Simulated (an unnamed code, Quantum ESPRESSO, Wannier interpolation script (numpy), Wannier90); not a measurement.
# RbAu: spin Hall conductivity from Wannier functions, part 2 of 2

Aim: the intrinsic spin Hall conductivity of RbAu and its change with filling.

unnamed code; PBE, plane waves, spinors with spin–orbit coupling; Wannier interpolation.

So far. Step 2 (Self-consistent run): The run, held to time reversal, converged; its Fermi energy lies at 7.35 eV on this program's zero. Step 3 (The Wannier set): The run wrote the overlaps, projections and energies for the next step.

## Step 5: Another try

Level of this step: Wannier interpolation of PBE plane-wave DFT on spinors with spin-orbit coupling, norm-conserving fully relativistic potentials; rigid bands, intrinsic parts (Wannier interpolation script (numpy)).

One choice of the model is changed to see whether the results hang on it: neither subspace iterations nor spread descent (projections alone).

Input file berry.in:

```
seed = w
model = projections
fermi_energy = 7.46971
temperature = 100
threads = 2
meshes = 24 24 24  52 52 52
reduce_mesh = true
outer_window = 3.29 30.36
frozen_window = 3.29 10.57
start = atomic
l_leaves_out = 2 4  # p shells of the metals
broadening = 0.05
spread_steps = 0
subspace_iterations = 0
bands_file = bands.tsv
path = 0 0 0  0 0.5 0  0.5 0.5 0  0 0 0  0.5 0.5 0.5  0 0.5 0
check_window = 1.6
```

Started as:

```
$ python berry.py berry.in
```

The log of the run:

```text
Wannier interpolation of Berry-phase quantities

 bands 78, functions 26, k-points 64 (4 4 4), neighbours 6
 states in the outer window: 52 to 60; frozen: 12 to 18
 subspace: Omega_I = 61.0107 A^2 [...]; least singular value of the projections 1.59e-02; [...]; share on the trial orbitals 0.9942
 total spread 96.3193 A^2
   n      centre (A)                     spread (A^2)
   1    2.0490    2.0490    2.0490     7.1112
   2    2.0490    2.0490    2.0490     7.1112
   3    2.0490    2.0490    2.0490     7.2868
   4    2.0490    2.0490    2.0490     7.2868
   5    2.0490    2.0490    2.0490     7.2868
   6    2.0490    2.0490    2.0490     7.2868
[...]
sums are averaged over 96 operations of the point group (48 with time reversal)

 bands on the path within 1.6 eV of the Fermi level: miss against the run's own, r.m.s. 165.6 meV, largest 985 meV (308 levels)
 model ready after 1 s

 anomalous Hall conductivity at the Fermi level (S/cm)
   mesh            T = 0: yz          zx          xy    |  T: yz          zx          xy       seconds   points summed
   24   24   24          0.0         0.0         0.0  |         0.0         0.0         0.0       9.0     13824
   52   52   52          0.0         0.0         0.0  |         0.0         0.0         0.0       3.7      5376
 mesh 24 24 24: spin Hall z:xy x:yz y:zx     -11.4     -11.4     -11.4; orbital    -447.2    -447.2    -447.2; Nernst   0.000   0.000   0.000
 mesh 52 52 52: spin Hall z:xy x:yz y:zx     -11.4     -11.4     -11.4; orbital    -447.2    -447.2    -447.2; Nernst   0.000   0.000   0.000
 largest part removed by the averaging on the shifted mesh 24 24 24 (noise of model and mesh): ahc 0, shc 0, ohc 0

 at the Fermi level, T = 100 K: states below 12.000, density of states 0.000 /eV a cell
[...]
plasma energies xx yy zz (eV):    0.000    0.000    0.000
[...]
spin Hall conductivity ((hbar/e) S/cm); rows current, columns field
   x         0.0        0.0        0.0
             0.0        0.0      -11.4
             0.0       11.4        0.0
   y         0.0        0.0       11.4
             0.0        0.0        0.0
           -11.4        0.0        0.0
   z         0.0      -11.4        0.0
            11.4        0.0        0.0
             0.0        0.0        0.0
 orbital (atom-centred) Hall conductivity ((hbar/e) S/cm); rows current, columns field
   x         0.0        0.0        0.0
             0.0        0.0     -447.2
             0.0      447.2        0.0
   y         0.0        0.0      447.2
             0.0        0.0        0.0
          -447.2        0.0        0.0
   z         0.0     -447.2        0.0
           447.2        0.0        0.0
             0.0        0.0        0.0
[...]
done after 14 s
```

It took 14 s on 2 threads of Arm Neoverse V1, shared host; peak memory 0.23 GiB; 27 s of CPU time.

This step gave:

| Item | Value |
| --- | --- |
| gauge-invariant spread | 61.01 Å² |
| miss along the path near the Fermi energy, r.m.s. | 0.1656 eV |
| miss along the path near the Fermi energy, largest | 0.9852 eV |
| total spread | 96.32 Å² |

The miss along the path goes from 59 to 166 meV r.m.s. That is beyond the limits, so its sums don't count.

## Step 6: A variant

One choice of the model is changed to see whether the results hang on it: no averaging over the point group.

Input file berry.in:

```
seed = w
model = projections
fermi_energy = 7.46971
temperature = 100
threads = 2
meshes = 24 24 24
outer_window = 3.29 30.36
frozen_window = 3.29 10.57
subspace_iterations = 15
spread_steps = 150
start = atomic
l_leaves_out = 2 4  # p shells of the metals
broadening = 0.05
symmetrise = false
reduce_mesh = false
bands_file = bands.tsv
path = 0 0 0  0 0.5 0  0.5 0.5 0  0 0 0  0.5 0.5 0.5  0 0.5 0
check_window = 1.6
```

Started as:

```
$ python berry.py berry.in
```

The log of the run:

```text
Wannier interpolation of Berry-phase quantities

 bands 78, functions 26, k-points 64 (4 4 4), neighbours 6
 states in the outer window: 52 to 60; frozen: 12 to 18
 subspace: Omega_I = 45.8773 A^2 after 15 iterations; least singular value of the projections 1.59e-02; spread descent 28 steps; share on the trial orbitals 0.9585
 total spread 71.0132 A^2
   n      centre (A)                     spread (A^2)
   1    2.0490    2.0490    2.0490     3.9603
   2    2.0490    2.0490    2.0490     3.9603
   3    2.0490    2.0490    2.0490     4.4438
   4    2.0490    2.0490    2.0490     4.4438
   5    2.0490    2.0490    2.0490     4.4440
   6    2.0490    2.0490    2.0490     4.4440
[...]
sums are averaged over 1 operations of the point group (0 with time reversal)

 bands on the path within 1.6 eV of the Fermi level: miss against the run's own, r.m.s. 58.5 meV, largest 301 meV (298 levels)
 model ready after 3 s

 anomalous Hall conductivity at the Fermi level (S/cm)
   mesh            T = 0: yz          zx          xy    |  T: yz          zx          xy       seconds   points summed
   24   24   24          0.0         0.0         0.0  |         0.0         0.0         0.0       8.9     13824
 mesh 24 24 24: spin Hall z:xy x:yz y:zx     -13.7     -13.7     -13.7; orbital    -448.2    -448.2    -448.2; Nernst   0.000   0.000   0.000
 largest part removed by the averaging on the shifted mesh 24 24 24 (noise of model and mesh): ahc 0, shc 0, ohc 0

 at the Fermi level, T = 100 K: states below 12.000, density of states 0.000 /eV a cell
[...]
plasma energies xx yy zz (eV):    0.000    0.000    0.000
[...]
spin Hall conductivity ((hbar/e) S/cm); rows current, columns field
   x         0.0        0.0        0.0
             0.0        0.0      -13.7
             0.0       13.7        0.0
   y         0.0        0.0       13.7
             0.0        0.0        0.0
           -13.7        0.0        0.0
   z         0.0      -13.7        0.0
            13.7        0.0        0.0
             0.0        0.0        0.0
 orbital (atom-centred) Hall conductivity ((hbar/e) S/cm); rows current, columns field
   x         0.0        0.0        0.0
             0.0        0.0     -448.2
             0.0      448.2        0.0
   y         0.0        0.0      448.2
             0.0        0.0        0.0
          -448.2        0.0        0.0
   z         0.0     -448.2        0.0
           448.2        0.0        0.0
             0.0        0.0        0.0
[...]
done after 12 s
```

Elapsed: 13 s, on 2 threads; peak memory 0.23 GiB; 21 s of CPU time.

Read from the output:

- gauge-invariant spread: 45.88 Å²
- miss along the path near the Fermi energy, r.m.s.: 0.05853 eV
- miss along the path near the Fermi energy, largest: 0.3007 eV
- total spread: 71.01 Å²

The miss along the path goes from 59 to 59 meV r.m.s. That is beyond the limits, so its sums don't count.

## Step 7: Outcome

```
Hall conductivities : none obtained
```

In words: No Hall value is taken from this chain: the model missed its limits, as told above.

[Logs and program files are shortened in this print: banners, set-up blocks, solver, clock and traceback lines can be left out without a mark of their own.]

[Logs are printed without paths, hosts, clocks, repeated set-up lines and the standing remarks that a program may print on its own settings, such as how far it seeks lower states.]

[Hosts, paths, dates, database ids (printed as entryN), source tags and the programs' standing remarks are cut or masked in the printed files.]

[Where a cell is said to come from a database of computed structures, the database is the Materials Project.]

[Lattice constants of own cells that a recipe calls measured were typed without a cited source.]

[This study's Quantum ESPRESSO runs used version 7.5.]
